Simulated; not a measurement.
**Formation energy and levels of the substitutional impurity Cs_Ca in CaO (Fm-3m)**

Aim: at which Fermi levels does Cs_Ca in CaO (Fm-3m) change its charge? The model is a cell of 54 host atoms with 1 Ca taken out and 1 Cs put in.

Main program and level: unnamed code; place-levels on r2SCAN runs: charge-transition levels and formation energies with image-charge correction and potential alignment at the atomic sites; PAW set soft_1.

## (1) Set-up

The cell holds 54 atoms: 26 Ca, 27 O and 1 Cs. Its edges and angles: a = 10.173 Å, b = 10.173 Å, c = 10.173 Å, α = 60.0°, β = 60.0°, γ = 60.0°. It derives from CaO (space group Fm-3m). Nearest the centre at fractional (0.667, 0.667, 0.333): Cs51 at 0.00 Å, O28 at 2.40 Å, O44 at 2.40 Å, O32 at 2.40 Å, O34 at 2.40 Å, O46 at 2.40 Å, O50 at 2.40 Å, Ca21 at 3.39 Å.

Screening for the image-charge correction: ε∞ = 3.85, ε0 = 16.67, computed on the host (DFPT, PBEsol, on the r2SCAN cell), and a cell off the functional's own equilibrium shifts the ionic part.

The cell's shortest repeat is 10.2 Å.

## (2) Charge states

Levels follow from differences of total energies between charge states, each relaxed by itself.

Random displacements of about 0.05 Å break the site symmetry at the start, so that the relaxation can reach a distorted minimum if there is one. Forces are taken at one point at (¼, ¼, ¼). The cell holds 1 electron more than the neutral one, with a uniform background that keeps it neutral on the whole.

The sampling was tested on the host first: at the k-points planned (1x1x1 shifted 0.25 0.25 0.25) its energy lies 0.005 eV an atom from the dense-mesh value, under the bound of 0.02 eV set for this test; that bounds the host's error, not the defect's.

One state's input; the others differ in charge, spin, start and seed, and in occupations where the table says so.

File qm1.relax/input.yaml:

```yaml
crystal:
  lattice:
    - [0.0, 7.19307716, 7.19307716]
    - [7.19307716, 0.0, 7.19307716]
    - [7.19307716, 7.19307716, 0.0]
  atoms:
    - { symbol: Ca, position: [0.0, 0.0, 0.0] }
    - { symbol: O, position: [0.16666667, 0.16666667, 0.16666667] }
[... 6 atom lines left out ...]
    - { symbol: Ca, position: [0.0, 0.33333333, 0.33333333] }
[... 3 atom lines left out ...]
    - { symbol: Ca, position: [0.0, 0.66666667, 0.0] }
[... 1 atom line left out ...]
    - { symbol: Ca, position: [0.0, 0.66666667, 0.33333333] }
[... 5 atom lines left out ...]
    - { symbol: Ca, position: [0.33333333, 0.0, 0.33333333] }
[... 4 atom lines left out ...]
    - { symbol: O, position: [0.5, 0.5, 0.16666667] }
[... 1 atom line left out ...]
    - { symbol: O, position: [0.5, 0.5, 0.5] }
[... 3 atom lines left out ...]
    - { symbol: O, position: [0.5, 0.83333333, 0.16666667] }
    - { symbol: Ca, position: [0.33333333, 0.66666667, 0.33333333] }
    - { symbol: O, position: [0.5, 0.83333333, 0.5] }
    - { symbol: Ca, position: [0.33333333, 0.66666667, 0.66666667] }
[... 1 atom line left out ...]
    - { symbol: Ca, position: [0.66666667, 0.0, 0.0] }
[... 1 atom line left out ...]
    - { symbol: Ca, position: [0.66666667, 0.0, 0.33333333] }
[... 4 atom lines left out ...]
    - { symbol: O, position: [0.83333333, 0.5, 0.16666667] }
    - { symbol: Ca, position: [0.66666667, 0.33333333, 0.33333333] }
    - { symbol: O, position: [0.83333333, 0.5, 0.5] }
    - { symbol: Ca, position: [0.66666667, 0.33333333, 0.66666667] }
[... 1 atom line left out ...]
    - { symbol: Ca, position: [0.66666667, 0.66666667, 0.0] }
    - { symbol: O, position: [0.83333333, 0.83333333, 0.16666667] }
    - { symbol: Cs, position: [0.66666667, 0.66666667, 0.33333333] }
[... 1 atom line left out ...]
    - { symbol: Ca, position: [0.66666667, 0.66666667, 0.66666667] }
    - { symbol: O, position: [0.83333333, 0.83333333, 0.83333333] }
  host:
    repeats: [3, 3, 3]
    atoms:
      - { symbol: Ca, position: [0.0, 0.0, 0.0] }
      - { symbol: O, position: [0.5, 0.5, 0.5] }
total_charge: -1
basis:
  ecutwfc: 500
  xc_grid: 2
hamiltonian:
  xc: r2scan
  pseudopotentials: { kind: paw, paw: { folder: soft_1 } }
kpoints:
  mp_grid: { grid: [1, 1, 1], shift: [0.25, 0.25, 0.25] }
scf:
  occupations: { method: fixed }
  max_iter: 100
output:
  forces: true
  charged_corrections:
    epsilon: 3.85
    static_epsilon: 16.67
    defect_position: [0.666667, 0.666667, 0.333333]
relax:
  f_tol: 0.02
  max_steps: 80
  random_displacement: { amplitude: 0.05, seed: 9323 }
checkpoint:
  write: "../qm1.relax.run"
  compress: false
  write_wavefunctions: true
  write_every: 100000
```

Launch:

```
> dft run input.yaml --threads 4 --pin off --max-ram 15073MiB --backend cpu --events-out ev --progress --plain --runs-dir out
```

Defect states can disperse in a cell of this size, so the energy is taken again at a 2×2×2 shifted mesh, on the relaxed structure.

The run of this state that the levels use, under r2SCAN:

File qm1.point/input.yaml:

```yaml
crystal:
  checkpoint: "../qm1.relax.run"
  host: checkpoint
total_charge: -1
basis:
  ecutwfc: 500
  xc_grid: 2
hamiltonian:
  xc: r2scan
  pseudopotentials: { kind: paw, paw: { folder: soft_1 } }
kpoints:
  mp_grid: { grid: [2, 2, 2], shift: [0.5, 0.5, 0.5] }
scf:
  occupations: { method: fermi_dirac, width: 0.01 }
  max_iter: 100
output:
  forces: true
  eigenvalues: true
  charged_corrections:
    epsilon: 3.85
    static_epsilon: 16.67
    defect_position: [0.666667, 0.666667, 0.333333]
  eigenstates: { localisation: true }
  populations: true
  band_densities: [{ bands: [v1, v1] }, { bands: [c1, c1] }]
  write_density: true
  write_potential: true
  volumetric_format: npy
checkpoint:
  read: "../qm1.relax.run"
  write: "../qm1.point.run"
  compress: false
  write_wavefunctions: false
  write_every: 100000
```

Relaxations under r2SCAN at one point at (¼, ¼, ¼); times on 4 threads of Arm Neoverse V2, shared host:

```tsv
charge	moment (μB)	occupations	outcome	steps	largest displacement against the far atoms (Å)	time
−1	0	fixed	converged	5	0.27	78 s
0	1	fixed	converged	10	0.24	7.2 min
+1	0	fixed	not converged	-	-	89 s
+1	0	fermi-dirac	converged	6	0.21	2.6 min
+1	2	fixed	converged	6	0.20	5 min
```

Single points under r2SCAN at a 2×2×2 shifted mesh; times on 4 threads of Arm Neoverse V2, shared host:

```tsv
charge	moment (μB)	occupations	outcome	time
−1	0	fermi-dirac	converged	94 s
0	1	fermi-dirac	converged	5.2 min
+1	0	fermi-dirac	converged	1.9 min
+1	2	fermi-dirac	converged	3.9 min
```

Distances (Å) from Cs51 to the nearest atoms after relaxation with r2SCAN:

```tsv
charge	moment (μB)	1.	2.	3.	4.	5.	6.
−1	0	O 2.66	O 2.66	O 2.66	O 2.66	O 2.66	O 2.66
0	1	O 2.62	O 2.62	O 2.63	O 2.63	O 2.63	O 2.63
+1	0	O 2.60	O 2.60	O 2.60	O 2.60	O 2.60	O 2.60
+1	2	O 2.58	O 2.58	O 2.59	O 2.59	O 2.59	O 2.59
```

## (3) Levels against the band edges, r2SCAN

A charged cell interacts with its images and the background, and its potential has another zero than the host's. place-levels removes the first by a point-charge model, screened by the static dielectric constant since the ions have relaxed around the charge, and the second by comparing potentials at atoms far from the defect.

The host is a run of the defect-free crystal in the same cutoffs, grids and k-points, so that basis and sampling errors cancel in part in the differences. The host is run in a cell of 2 atoms on a matching mesh. Its band edges are searched through the zone by a band path, so the gap is smaller than, or equal to, that on the mesh. Chemical potentials are energies per atom of Ca (fcc) and Cs (bcc), run with the same functional and cutoff.

File levels.point.yaml:

```yaml
host:
  run: host.point.run
states: [qm1.point.run, q0_M1.point.run, qp1.point.run, qp1_M2.point.run]
geometry_from:
  qm1.point.run: qm1.relax.run
  q0_M1.point.run: q0_M1.relax.run
  qp1.point.run: qp1.relax_smeared.run
  qp1_M2.point.run: qp1_M2.relax.run
chemical_potentials:
  Ca:
    energy: -1821.671293
    dataset: <sha256 of the dataset>
  Cs:
    energy: -5686.056881
    dataset: "<sha256 of the dataset>"
epsilon: 3.85
static_epsilon: 16.67
vertical:
  - { from: qm1.point.run, to: qm1.point_neutral.run }
  - { from: qp1.point.run, to: qp1.point_neutral.run }
  - { from: qp1_M2.point.run, to: qp1_M2.point_neutral.run }
```

Launch:

```
> dft place-levels levels.point.yaml -- --threads 4 --pin off --max-ram 15073MiB
```

Numbers of over 12 decimals in the logs are rounded to 6 here.

The program printed:

```text
[... repeated set-up lines and file paths are left out, and long positions are rounded to six places ...]
(+1/0) 0.234 eV above the valence edge, 3.963 eV under the conduction edge
(0/-1) 0.607 eV above the valence edge, 3.590 eV under the conduction edge
formation energy of charge +1: +7.586 eV with the Fermi level at the valence edge
formation energy of charge 0: +7.820 eV with the Fermi level at the valence edge
formation energy of charge -1: +8.428 eV with the Fermi level at the valence edge
vertical -1 to 0: no energy, since no alignment is typed
  the change from vertical[0].from (qm1.point.run) to vertical[0].to (qm1.point_neutral.run): by its potential at epsilon 3.85 it stands at 0.667 0.666 0.333, with an rms radius of about 3.4 Å (1.9 1.9 2.0 Å across the planes of the cell's vectors); [...]
vertical +1 to 0: no energy, since no alignment is typed
  the change from vertical[1].from (qp1.point.run) to vertical[1].to (qp1.point_neutral.run): by its spins about the atoms it stands at 0.667 0.666 0.332, with an rms radius of about 3.5 Å (2.0 2.0 2.0 Å across the planes of the cell's vectors); [...]
vertical +1 to 0: no energy, since no alignment is typed
  the change from vertical[2].from (qp1_M2.point.run) to vertical[2].to (qp1_M2.point_neutral.run): by its potential at epsilon 3.85 it stands at 0.667 0.666 0.333, with an rms radius of about 3.2 Å (1.8 1.8 1.8 Å across the planes of the cell's vectors); [...]
  edges by r2scan, gap 4.197 eV; the host is sampled to repeats of 20.35 Å
  the defect's cells are sampled to repeats of 20.35 Å, like sampling
  charge +1: -68504.7671 eV with its correction of +0.336 eV, at epsilon 16.67, aligned at sites: +0.1979 eV, mean over 21 atomic sites at or beyond 5.09 Å from the defect at [0.6667, 0.6667, 0.3333], with +0.000000 for the charge's moments and without [...]
  states[3] (qp1_M2.point.run): levels filled in part (TS 0.009 eV): its energy is of no whole electron's
  charge 0: +0.000 eV for its dipole among its images, +0.000 omitted
  states[1] (q0_M1.point.run): levels filled in part (TS 0.013 eV): its energy is of no whole electron's
  charge -1: -68489.0520 eV with its correction of -0.049 eV, at epsilon 16.67, aligned at sites: +0.1863 eV, mean over 21 atomic sites at or beyond 5.09 Å from the defect at [0.6667, 0.6667, 0.3333], with +0.000000 for the charge's moments and without [...]
  charge +1: states[2] (qp1.point.run) stands 0.400 eV higher, with a moment of 0.00 μB against 2.00
  states[2] (qp1.point.run): levels filled in part (TS 0.029 eV): its energy is of no whole electron's
  of states[3] (qp1_M2.point.run): it parts from the run at its places by a charge that spreads by about 1.8 Å along one vector (1.4 Å or more is wide), by its potential at epsilon 3.85, taken for that of held ions (one typed too small widens it), where the [...]
  of states[1] (q0_M1.point.run): its alignment with the host at atomic sites is doubtful: the cell is too small to show whether the defect's potential has decayed: take a larger one; stability_check_not_made
  of states[0] (qm1.point.run): it parts from the run at its places by a charge that spreads by about 2 Å along one vector (1.4 Å or more is wide), by its potential at epsilon 3.85, taken for that of held ions (one typed too small widens it), where the cell [...]
  of states[2] (qp1.point.run): it parts from the run at its places by a charge that spreads by about 2 Å along one vector (1.4 Å or more is wide), by the spins about the atoms, where the cell does not tell a trapped carrier from a band state. [...]
  of vertical[0].from (qm1.point.run): it parts from the run at its places by a charge that spreads by about 2 Å along one vector (1.4 Å or more is wide), by its potential at epsilon 3.85, taken for that of held ions (one typed too small widens it), where the [...]
  vertical[0].to (qm1.point_neutral.run): levels filled in part (TS 0.015 eV): its energy is of no whole electron's
  of vertical[0].to (qm1.point_neutral.run): stability_check_not_made
  vertical[1].from (qp1.point.run): levels filled in part (TS 0.029 eV): its energy is of no whole electron's
  of vertical[1].from (qp1.point.run): it parts from the run at its places by a charge that spreads by about 2 Å along one vector (1.4 Å or more is wide), by the spins about the atoms, where the cell does not tell a trapped carrier from a band state. [...]
  vertical[1].to (qp1.point_neutral.run): levels filled in part (TS 0.014 eV): its energy is of no whole electron's
  of vertical[1].to (qp1.point_neutral.run): stability_check_not_made
  vertical[2].from (qp1_M2.point.run): levels filled in part (TS 0.009 eV): its energy is of no whole electron's
  of vertical[2].from (qp1_M2.point.run): stability_check_not_made; [...]
  vertical[2].to (qp1_M2.point_neutral.run): levels filled in part (TS 0.013 eV): its energy is of no whole electron's
  of vertical[2].to (qp1_M2.point_neutral.run): it set out from the moments of a save, which an earlier run chose (saved_moments_taken); stability_check_not_made
```

Elapsed: 0.38 s, on 4 threads of Arm Neoverse V2, shared host.

Levels between the charges placed, in eV above the valence top:

```tsv
	gap (eV)	(+1/0)	(0/−1)
r2SCAN	4.20	0.23	0.61
```

Corrections by state:

```tsv
charge	moment (μB)	image terms and alignment (eV)	band filling (eV)	ε used	over the lowest of its charge, as the program ranks them, band filling apart (eV)
+1	2.0	0.336	-	16.67	0.000
0	1.0	0.000	-	-	0.000
−1	0.0	-0.049	-	16.67	0.000
+1	0.0	0.304	-	16.67	0.400
```

The charged structures listed were also run neutral, and place-levels reads from each pair, by the potential or the spins, how wide the charge is by which they differ; that can be the carrier of either run.

```tsv
charge	rms radius (Å)	spread where it is widest against the cell (Å)	wide from (Å)	reading
+1	3.2	1.83	1.44	wide
−1	3.4	1.95	1.44	wide
```

The neutral runs of these pairs need not share the spin of the lowest neutral state, and very wide values only mean spread over the cell.

From the program's caveats on the states, each cut to its opening words:

- charge +1 (2 μB): it parts from the run at its places by a charge that spreads by about 1.8 Å along one vector (1.4 Å or more is wide), by its potential at epsilon 3.85, taken [...]
- charge +1 (2 μB), 0 (1 μB), −1, +1: its alignment with the host at atomic sites is doubtful: the cell is too small to show whether the defect's potential has decayed: take a larger one
- charge +1 (2 μB), 0 (1 μB): flagged: stability check not made
- charge −1: it parts from the run at its places by a charge that spreads by about 2 Å along one vector (1.4 Å or more is wide), by its potential at epsilon 3.85, taken for [...]
- charge +1: it parts from the run at its places by a charge that spreads by about 2 Å along one vector (1.4 Å or more is wide), by the spins about the atoms, where the [...]

Chemical potentials of the elements' reference phases, run alike. Formation energies (elemental references), with the Fermi level at the valence top and at the conduction bottom (gap 4.20 eV):

```tsv
charge	at valence top (eV)	at conduction bottom (eV)	correction included (eV)
+1	7.59	11.78	0.34
0	7.82	7.82	0.00
−1	8.43	4.23	-0.05
```

| Fermi level (eV) | lowest formation energy (eV) |
| --- | --- |
| 0.00 | 7.59 |
| 0.38 | 7.82 |
| 0.76 | 7.67 |
| 1.14 | 7.28 |
| 1.53 | 6.90 |
| 1.91 | 6.52 |
| 2.29 | 6.14 |
| 2.67 | 5.76 |
| 3.05 | 5.37 |
| 3.43 | 4.99 |
| 3.82 | 4.61 |
| 4.20 | 4.23 |

## (4) What came out

| Quantity | Value |
| --- | --- |
| gap of the host | 4.20 eV (r2SCAN) |
| level (plus 1/0) | 0.23 eV above the valence top |
| level (0/minus 1) | 0.61 eV above the valence top |
| lowest of the charges placed, just above the valence top (0.02 eV) | +1 |
| lowest of the charges placed, just below the conduction bottom (0.02 eV) | −1 |
| lowest formation energy at mid-gap of the charges run, elemental references | 6.33 eV |

What this shows: Of the charges placed (−1, 0 and +1), the lowest changes at 0.23 eV (+1/0) and 0.61 eV (0/−1) above the valence top, in a gap of 4.20 eV. (+1/0) lies nearer to a band edge than the share of the finite-size correction in it (0.34 eV), and that correction holds for a localised charge alone. Charges above +1 and below −1 were not placed, so these runs say nothing of levels that involve them. States placed: +1 at 2 μB and 0 μB; 0 at 1 μB; −1 at 0 μB. Other spin states or structures, where not listed, weren't placed. Cs is taken at its element; compounds, which aren't counted here, bound the chemical potentials and would shift these formation energies. The program doubts the alignment of potentials for at least one state, a sign that the cell is small. Limits: r2SCAN makes the gap too small and tends to spread out bound carriers; where a gas molecule sets a chemical potential or the host's formation energy, its binding is uncorrected; spin–orbit coupling, which can matter with heavy atoms, is left out.

[Logs are printed without paths, hosts, clocks, repeated set-up lines and the standing remarks that a program may print on its own settings, such as how far it seeks lower states.]

[Hosts, paths, dates, database ids (printed as entryN), source tags and the programs' standing remarks are cut or masked in the printed files.]

[Where a table of states has a column of steps, it counts the stored structures, which are thinned; the runs took as many ionic steps or more.]

[A defect's name tells the site on which it was built; relaxed atoms can leave that site.]

[For some hosts the program warned that the k-mesh of the response run may be too coarse for force constants and the static dielectric constant; such warnings are not shown here.]
